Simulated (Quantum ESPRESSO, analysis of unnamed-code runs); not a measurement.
**LaNbO4 (I4_1/a):H_i (+1), modes by finite differences (Quantum ESPRESSO)**

Aim: the highest vibrational modes at H_i in LaNbO4 (I4_1/a), charge +1, from forces under small displacements. Model: a cell of 48 host atoms with 1 H put in.

Main program and level: Quantum ESPRESSO 7.5; Quantum ESPRESSO plane-wave DFT, LDA, GBRV 1.5 LDA potentials; relaxation and finite-displacement force constants of a defect supercell.

## 1. The starting structure

The cell holds 49 atoms: 8 La, 8 Nb, 32 O and 1 H. Its edges and angles: a = 7.538 Å, b = 7.538 Å, c = 11.317 Å, α = 90.0°, β = 90.0°, γ = 90.0°. It derives from LaNbO4. Nearest the centre at fractional (0.000, 1.000, 0.285): H49 at 0.03 Å, O32 at 2.12 Å, O17 at 2.14 Å, O22 at 2.15 Å, O27 at 2.16 Å, O35 at 2.28 Å, O46 at 2.28 Å, Nb9 at 2.40 Å. The cell carries charge +1.

The host's cell was relaxed beforehand at this level; the supercell's shortest repeat is 7.5 Å, and it is sampled at the zone centre.

## 2. Relaxation

Harmonic modes want a structure without forces; the start is slightly displaced and has no symmetry.

pw.in reads:

```
&CONTROL
  calculation = 'relax'
  prefix = 'pwscf'
  outdir = './tmp'
  pseudo_dir = './pseudo'
  tprnfor = .true.
  disk_io = 'low'
  nstep = 90
  forc_conv_thr = 0.00047
  etot_conv_thr = 0.0001
/
&SYSTEM
  ibrav = 0
  A = 7.53810795
  nat = 49
  ntyp = 4
  ecutwfc = 45
  ecutrho = 360
  nbnd = 200
  occupations = 'smearing'
  smearing = 'fd'
  degauss = 0.00073499
  tot_charge = 1
  nosym = .true.
/
&ELECTRONS
  conv_thr = 5d-08
  electron_maxstep = 100
  mixing_beta = 0.5
/
&IONS
  ion_dynamics = 'bfgs'
/
ATOMIC_SPECIES
La   138.9055 la_lda_v1.uspp.F.UPF
Nb    92.9064 nb_lda_v1.uspp.F.UPF
O     15.9990 o_lda_v1.2.uspp.F.UPF
H      1.0080 h_lda_v1.4.uspp.F.UPF
CELL_PARAMETERS alat
   0.7071067813    0.7071067813    0.0000000000
  -0.7071067813    0.7071067813    0.0000000000
   0.0000000000    0.0000000000    1.5013183100
ATOMIC_POSITIONS alat
La     0.0000024479    0.0005944705   -0.0005455040
La    -0.3553255698    0.3526486462    0.7486858882
La     0.3536730698    0.3562202706    0.7496797185
La    -0.0012346763    0.7080815128    0.0007101656
La     0.0002097627    0.3517018623    0.3752713696
La    -0.3521698143    0.7044319433    1.1250781278
La     0.3497701680    0.7045407441    1.1223238837
La    -0.0004678053    1.0581380939    0.3758693635
Nb     0.0003119173   -0.0003719719    0.7456510819
Nb    -0.3546253299    0.3534568792    0.0002254723
Nb     0.3505085900    0.3526027146   -0.0019471446
Nb    -0.0016094965    0.7092178521    0.7490522504
Nb    -0.0000647146    0.3553132286    1.1248274322
Nb    -0.3537756652    0.7073265928    0.3754564962
Nb     0.3511156652    0.7072582920    0.3780334856
Nb    -0.0030786466    1.0623702484    1.1262262338
O      0.1183846607    0.1739271446    0.6188163247
O     -0.2362787270    0.5236482070    1.3691062157
O      0.4728388509    0.5248588437    1.3678263051
O      0.1209888645    0.8799158192    0.6159550192
O     -0.1695423139    0.4722925757    0.9928823400
O     -0.5258623136    0.8256151511    0.2415795267
O      0.1853952940    0.8290467621    0.2393362612
O     -0.1715277876    1.1816085540    0.9886643952
O      0.1690248805    0.2336986847    0.9951304105
O     -0.1822350160    0.5867945471    0.2412365097
O      0.5230020668    0.5904773203    0.2411182127
O      0.1693422469    0.9417006694    0.9923887701
O     -0.1200536896    0.5349433739    0.6172765860
O     -0.4740971840    0.8930340999    1.3692582412
O      0.2338442318    0.8920436390    1.3672823646
O     -0.1175675009    1.2442562809    0.6184603787
O      0.1170923812    0.5241897828    1.2559890358
O     -0.2379423541    0.8764474433    0.5068984638
O      0.4735409534    0.8815201357    0.5070341830
O      0.1184195372    1.2310154404    1.2603294169
O      0.1832558249    0.4728047279    0.1347574660
O     -0.1689119786    0.8247109967    0.8838612355
O      0.5372304610    0.8246695895    0.8845358486
O      0.1818996151    1.1822555929    0.1337431856
O     -0.1834291434    0.2327161939    0.1331236221
O     -0.5411355380    0.5851942900    0.8847408086
O      0.1657109246    0.5891303228    0.8805442589
O     -0.1821010276    0.9393166108    0.1349097485
O     -0.1194005374    0.1805487221    1.2618340427
O     -0.4703456689    0.5370292996    0.5081441570
O      0.2335741573    0.5352197990    0.5108752860
O     -0.1207414106    0.8906117715    1.2577698030
H     -0.7083525975    0.7045642498    0.4299928096
K_POINTS gamma
```

Launch:

```sh
> OMP_NUM_THREADS=1 mpirun -n 4 pw.x -in pw.in > pw.out
```

The program printed:

```text
[shortened: banners, details of potentials and solvers, and blank lines are left out]
     gamma-point specific algorithms are used
     one sub-group per band group will be used
     scalapack distributed-memory algorithm (size of sub-group:  2*  2 procs)
     bravais-lattice index     =            0
     lattice parameter (alat)  =      14.2450  a.u.
     unit-cell volume          =    4339.6673 (a.u.)^3
     number of atoms/cell      =           49
     number of atomic types    =            4
     number of electrons       =       384.00
     number of Kohn-Sham states=          200
     kinetic-energy cutoff     =      45.0000  Ry
     charge density cutoff     =     360.0000  Ry
     scf convergence threshold =      5.0E-08
     mixing beta               =       0.5000
     number of iterations used =            8  plain     mixing
     energy convergence thresh.=      1.0E-04
     force convergence thresh. =      4.7E-04
     Exchange-correlation=  SLA  PZ   NOGX NOGC
                           (   1   1   0   0   0   0   0)
     nstep                     =           90
     crystal axes: (cart. coord. in units of alat)
               a(1) = (   0.707107   0.707107   0.000000 )
               a(2) = (  -0.707107   0.707107   0.000000 )
               a(3) = (   0.000000   0.000000   1.501318 )
     PseudoPot. # 1 for La read from file:
     la_lda_v1.uspp.F.UPF
     Pseudo is Ultrasoft + core correction, Zval = 11.0
[...]
PseudoPot. # 2 for Nb read from file:
     nb_lda_v1.uspp.F.UPF
     Pseudo is Ultrasoft + core correction, Zval = 13.0
[...]
PseudoPot. # 3 for O  read from file:
     o_lda_v1.2.uspp.F.UPF
     Pseudo is Ultrasoft + core correction, Zval =  6.0
[...]
PseudoPot. # 4 for H  read from file:
     h_lda_v1.4.uspp.F.UPF
     Pseudo is Ultrasoft, Zval =  1.0
     atomic species   valence    mass     pseudopotential
     La               11.00   138.90550     La( 1.00)
     Nb               13.00    92.90640     Nb( 1.00)
     O                 6.00    15.99900     O ( 1.00)
     H                 1.00     1.00800     H ( 1.00)
     No symmetry found
     site n.     atom                  positions (alat units)
         1        La     tau(   1) = (   0.0000024   0.0005945  -0.0005455  )
         2        La     tau(   2) = (  -0.3553256   0.3526486   0.7486859  )
         3        La     tau(   3) = (   0.3536731   0.3562203   0.7496797  )
         4        La     tau(   4) = (  -0.0012347   0.7080815   0.0007102  )
[...]
number of k points=     1  Fermi-Dirac smearing, width (Ry)=  0.0007
                       cart. coord. in units 2pi/alat
        k(    1) = (   0.0000000   0.0000000   0.0000000), wk =   2.0000000
     Dense  grid:   250203 G-vectors     FFT dimensions: (  90,  90, 135)
     Smooth grid:    88452 G-vectors     FFT dimensions: (  64,  64,  96)
     Check: negative core charge=   -0.000002
     starting charge     384.7534, renormalised to     384.0000
     Self-consistent Calculation
     iteration #  1     ecut=    45.00 Ry     beta= 0.50
     total energy              =   -2793.60204879 Ry
     estimated scf accuracy    <      25.48117145 Ry
     iteration #  2     ecut=    45.00 Ry     beta= 0.50
     total energy              =   -2797.85590837 Ry
     estimated scf accuracy    <      29.44150329 Ry
     iteration #  3     ecut=    45.00 Ry     beta= 0.50
     total energy              =   -2803.39996437 Ry
     estimated scf accuracy    <       2.46739999 Ry
[...]
c_bands:  1 eigenvalues not converged
[...]
estimated scf accuracy    <       0.00552856 Ry
     iteration # 10     ecut=    45.00 Ry     beta= 0.50
     total energy              =   -2803.87481511 Ry
     estimated scf accuracy    <       0.00060202 Ry
[... 420 further cycles ...]
     iteration #  7     ecut=    45.00 Ry     beta= 0.50
     total energy              =   -2804.13377301 Ry
     estimated scf accuracy    <          1.1E-09 Ry
     iteration #  8     ecut=    45.00 Ry     beta= 0.50
     End of self-consistent calculation
          k = 0.0000 0.0000 0.0000 ( 11041 PWs)   bands (ev):
   -44.9828 -44.7389 -44.5892 -44.5823 -44.5793 -44.5160 -44.4692 -44.4322
   -21.4446 -21.4356 -21.2332 -21.1639 -21.1479 -21.0728 -21.0199 -21.0091
   -21.0010 -21.0002 -20.9879 -20.9779 -20.9722 -20.9612 -20.9512 -20.9289
   -20.9210 -20.8935 -20.8873 -20.8773 -20.8424 -20.8384 -20.8375 -20.7969
[...]
the Fermi energy is    10.0594 ev
!    total energy              =   -2804.13377301 Ry
     estimated scf accuracy    <          1.2E-10 Ry
     smearing contrib. (-TS)   =       0.00000000 Ry
     internal energy E=F+TS    =   -2804.13377301 Ry
     The total energy is F=E-TS. E is the sum of the following terms:
     one-electron contribution =    -598.92958214 Ry
     hartree contribution      =     525.51164053 Ry
     xc contribution           =    -769.49864421 Ry
     ewald contribution        =   -1961.21718719 Ry
     convergence has been achieved in   8 iterations
     Forces acting on atoms (cartesian axes, Ry/au):
     atom    1 type  1   force =     0.00005976    0.00000765   -0.00055937
     atom    2 type  1   force =     0.00006387    0.00009383   -0.00006232
     atom    3 type  1   force =    -0.00002566    0.00015973   -0.00004512
     atom    4 type  1   force =    -0.00008128   -0.00006582   -0.00018688
[...]
Total force =     0.002008     Total SCF correction =     0.000039
     Energy error            =      9.0E-06 Ry
     Gradient error          =      5.6E-04 Ry/Bohr
     number of scf cycles    =  48
     number of bfgs steps    =  46
     energy             old  =   -2804.1337640180 Ry
     energy             new  =   -2804.1337730128 Ry
     CASE: energy            _new < energy            _old
     new trust radius        =       0.0026682564 bohr
     new conv_thr            =       0.0000000005 Ry
ATOMIC_POSITIONS (alat)
La               0.0021492809        0.0033352110       -0.0112175434
La              -0.3491090514        0.3551759525        0.7568897904
La               0.3544888030        0.3475219712        0.7537227744
La              -0.0040536135        0.7103686774       -0.0029559229
[...]
Check: negative core charge=   -0.000002
     Self-consistent Calculation
     iteration #  1     ecut=    45.00 Ry     beta= 0.50
     total energy              =   -2804.13377799 Ry
     estimated scf accuracy    <       0.00000743 Ry
     iteration #  2     ecut=    45.00 Ry     beta= 0.50
     total energy              =   -2804.13377858 Ry
     estimated scf accuracy    <       0.00000095 Ry
     iteration #  3     ecut=    45.00 Ry     beta= 0.50
     total energy              =   -2804.13377874 Ry
     estimated scf accuracy    <       0.00000023 Ry
[...]
estimated scf accuracy    <       0.00000001 Ry
     iteration #  6     ecut=    45.00 Ry     beta= 0.50
     total energy              =   -2804.13377878 Ry
     estimated scf accuracy    <          1.0E-09 Ry
     iteration #  7     ecut=    45.00 Ry     beta= 0.50
     total energy              =   -2804.13377878 Ry
     estimated scf accuracy    <          5.6E-10 Ry
     iteration #  8     ecut=    45.00 Ry     beta= 0.50
     End of self-consistent calculation
          k = 0.0000 0.0000 0.0000 ( 11041 PWs)   bands (ev):
   -44.9840 -44.7403 -44.5893 -44.5826 -44.5793 -44.5150 -44.4692 -44.4313
   -21.4458 -21.4366 -21.2338 -21.1655 -21.1490 -21.0738 -21.0198 -21.0090
   -21.0011 -21.0004 -20.9882 -20.9782 -20.9721 -20.9611 -20.9504 -20.9290
   -20.9203 -20.8938 -20.8865 -20.8775 -20.8414 -20.8383 -20.8368 -20.7961
[...]
the Fermi energy is    10.0589 ev
!    total energy              =   -2804.13377878 Ry
     estimated scf accuracy    <          6.3E-11 Ry
     smearing contrib. (-TS)   =       0.00000000 Ry
     internal energy E=F+TS    =   -2804.13377878 Ry
     The total energy is F=E-TS. E is the sum of the following terms:
     one-electron contribution =    -598.93228253 Ry
     hartree contribution      =     525.51268297 Ry
     xc contribution           =    -769.49849402 Ry
     ewald contribution        =   -1961.21568520 Ry
     convergence has been achieved in   8 iterations
     Forces acting on atoms (cartesian axes, Ry/au):
     atom    1 type  1   force =    -0.00001494   -0.00001639   -0.00040181
     atom    2 type  1   force =    -0.00002947    0.00011331    0.00001562
     atom    3 type  1   force =    -0.00010423    0.00006938    0.00010943
     atom    4 type  1   force =     0.00001476   -0.00008971   -0.00018932
[...]
Total force =     0.001674     Total SCF correction =     0.000025
     Energy error            =      5.8E-06 Ry
     Gradient error          =      4.0E-04 Ry/Bohr
     bfgs converged in  49 scf cycles and  47 bfgs steps
     (criteria: energy <  1.0E-04 Ry, force <  4.7E-04 Ry/Bohr)
     End of BFGS Geometry Optimization
     Final energy             =   -2804.1337787838 Ry
Begin final coordinates
ATOMIC_POSITIONS (alat)
La               0.0021492809        0.0033352110       -0.0112175434
La              -0.3491090514        0.3551759525        0.7568897904
La               0.3544888030        0.3475219712        0.7537227744
La              -0.0040536135        0.7103686774       -0.0029559229
[...]
End final coordinates
   JOB DONE.
```

Wall time 34 min (4 MPI ranks of Arm Neoverse V1, shared host); peak memory 2.8 GiB; 2.3 h of CPU time.

Relaxation path (22 of 49):

```csv
step,energy less that of the first step (eV)
0,0.0000
2,-0.5328
5,-0.8105
7,-1.0175
9,-1.0417
11,-1.4334
14,-2.7381
16,-3.0798
18,-3.2332
21,-3.3527
23,-3.3904
25,-3.4320
27,-3.4673
30,-3.4962
32,-3.5065
34,-3.5142
37,-3.5184
39,-3.5200
41,-3.5210
43,-3.5217
46,-3.5223
48,-3.5225
```

The atoms that moved most (Å):

```csv
atom,dx,dy,dz,length
H49,-0.403,-0.044,-0.830,0.924
O27,0.184,0.254,0.301,0.434
O22,-0.222,-0.133,0.151,0.299
O20,0.152,-0.215,-0.114,0.287
Nb15,-0.158,0.137,0.183,0.277
O44,-0.070,0.157,-0.035,0.175
O33,0.093,-0.066,0.086,0.143
O19,0.007,0.122,0.068,0.140
```

From the first step to the last the energy fell by 3.522 eV, and the largest move was 0.92 Å (H49).

## 3. Displaced atoms

Forces at +u and −u give one row of force constants by a central difference; the threshold is tighter, since small differences of forces are read.

7 atoms, the light atom and those nearest to it (La1, Nb15, O22, O27, O35, O41 and H49) are moved by ±0.015 Å along x, y and z, one at a time: 42 runs. The first:

pw.in reads:

```
&CONTROL
  calculation = 'scf'
  prefix = 'pwscf'
  outdir = './tmp'
  pseudo_dir = './pseudo'
  tprnfor = .true.
  disk_io = 'low'
/
&SYSTEM
  ibrav = 0
  A = 7.53810795
  nat = 49
  ntyp = 4
  ecutwfc = 45
  ecutrho = 360
  nbnd = 200
  occupations = 'smearing'
  smearing = 'fd'
  degauss = 0.00073499
  tot_charge = 1
  nosym = .true.
/
&ELECTRONS
  conv_thr = 1d-09
  electron_maxstep = 100
  mixing_beta = 0.5
  startingpot = 'file'
  startingwfc = 'file'
/
ATOMIC_SPECIES
La   138.9055 la_lda_v1.uspp.F.UPF
Nb    92.9064 nb_lda_v1.uspp.F.UPF
O     15.9990 o_lda_v1.2.uspp.F.UPF
H      1.0080 h_lda_v1.4.uspp.F.UPF
CELL_PARAMETERS alat
   0.7071067813    0.7071067813    0.0000000000
  -0.7071067813    0.7071067813    0.0000000000
   0.0000000000    0.0000000000    1.5013183100
ATOMIC_POSITIONS alat
La     0.0041391702    0.0033352110   -0.0112175434
La    -0.3491090514    0.3551759525    0.7568897903
[... 14 atom lines left out ...]
O      0.1174225105    0.1644227761    0.6223080034
[... 4 atom lines left out ...]
O     -0.5552612662    0.8080026049    0.2616506046
[... 4 atom lines left out ...]
O      0.5473602623    0.6241666627    0.2810007036
[... 4 atom lines left out ...]
O     -0.1099631575    1.2353539109    0.6309651720
[... 2 atom lines left out ...]
O      0.4732878128    0.8927073736    0.5082549756
[... 13 atom lines left out ...]
H     -0.7618636200    0.6987638624    0.3199089986
K_POINTS gamma
```

The program printed:

```text
[shortened: banners, details of potentials and solvers, and blank lines are left out]
[banner, memory and clock lines left out]
     gamma-point specific algorithms are used
     one sub-group per band group will be used
     bravais-lattice index     =            0
     lattice parameter (alat)  =      14.2450  a.u.
     unit-cell volume          =    4339.6673 (a.u.)^3
     number of atoms/cell      =           49
     number of atomic types    =            4
     number of electrons       =       384.00
     number of Kohn-Sham states=          200
     kinetic-energy cutoff     =      45.0000  Ry
     charge density cutoff     =     360.0000  Ry
     scf convergence threshold =      1.0E-09
     mixing beta               =       0.5000
     number of iterations used =            8  plain     mixing
     Exchange-correlation=  SLA  PZ   NOGX NOGC
                           (   1   1   0   0   0   0   0)
     crystal axes: (cart. coord. in units of alat)
[...]
Check: negative core charge=   -0.000002
     The initial density is read from file :
     ./tmp/pwscf.save/charge-density
     Self-consistent Calculation
     iteration #  1     ecut=    45.00 Ry     beta= 0.50
     total energy              =   -2804.12764329 Ry
     estimated scf accuracy    <       0.02181735 Ry
     iteration #  2     ecut=    45.00 Ry     beta= 0.50
[...]
total energy              =   -2804.13367245 Ry
     estimated scf accuracy    <          3.2E-09 Ry
     iteration # 12     ecut=    45.00 Ry     beta= 0.50
[...]
k = 0.0000 0.0000 0.0000 ( 11041 PWs)   bands (ev):
   -44.9814 -44.7404 -44.5862 -44.5850 -44.5845 -44.5144 -44.4694 -44.4311
[...]
the Fermi energy is    10.0580 ev
!    total energy              =   -2804.13367245 Ry
     estimated scf accuracy    <          9.0E-11 Ry
[...]
convergence has been achieved in  12 iterations
     Forces acting on atoms (cartesian axes, Ry/au):
     atom    1 type  1   force =    -0.00749575   -0.00120988   -0.00063066
[...]
Total force =     0.010015     Total SCF correction =     0.000026
```

The job ended after 51 s (4 MPI ranks; peak memory 2.8 GiB).

Force on H49 when it is itself moved (eV/Å):

```csv
move,Fx,Fy,Fz
−x,0.3362,0.2226,0.1323
+x,-0.3125,-0.1887,-0.1124
−y,0.2112,0.2111,0.1016
+y,-0.1995,-0.2021,-0.0891
−z,0.1196,0.0983,0.0981
+z,-0.1246,-0.0922,-0.0946
```

The 42 runs took 36 min together.

## 4. The modes

The force constants among the moved atoms are symmetrised, corrected on the diagonal by the sum over all atoms, weighted by the masses and diagonalised.

Frequencies (cm⁻¹): 131, 142, 164, 171, 209, 225, 235, 248, 313, 330, 355, 385, 400, 414, 520, 628, 685, 741, 884, 987, 3196.

The highest, neighbours within 1.3 cm⁻¹ together:

```csv
mode (cm⁻¹),modes,mostly on,share
3196,1,H49,0.94
987,1,H49,0.95
884,1,H49,0.90
741,1,O35,0.86
685,1,O41,0.85
628,1,O22,0.83
520,1,O27,0.82
414,1,O35,0.76
```

With one mass changed (modes that lie mostly on that atom and can be followed):

```csv
atom,new mass (u),mode (cm⁻¹),with the new mass (cm⁻¹),old over new
H49,2.014,3196,2328,1.373
H49,2.014,987,725,1.362
```

## 5. Summary of results

```json
{
  "atoms displaced": "7",
  "highest modes": "3196, 987, 884, 741 cm⁻¹",
  "highest mode lies on": "H49, share 0.94"
}
```

The highest mode lies at 3196 cm⁻¹, with a share of 0.94 on H49. In the relaxed cell the nearest neighbours of H49 are O27 at 1.01 Å, O22 at 1.82 Å and O35 at 2.44 Å. A mass of 2.01 u on H49 moves the 3196 cm⁻¹ mode to 2328 cm⁻¹, a ratio of 1.373 against 1.414 for the atom alone on a fixed wall. The host's spectrum isn't part of this session; modes inside it are discrete here only because the other atoms are held. The runs told in this session's steps took 70 min of wall time together, on 4 MPI ranks. Limits: harmonic modes at zero temperature, one cell at the zone centre, and LDA's own bond lengths, which move frequencies by a few per cent; hydrogen in a bridge or a short hydrogen bond is strongly anharmonic, and modes on the outer displaced atoms depend on the cut.

[Logs are printed without paths, hosts, clocks, repeated set-up lines and the standing remarks that a program may print on its own settings, such as how far it seeks lower states.]

[Hosts, paths, dates, database ids (printed as entryN), source tags and the programs' standing remarks are cut or masked in the printed files.]
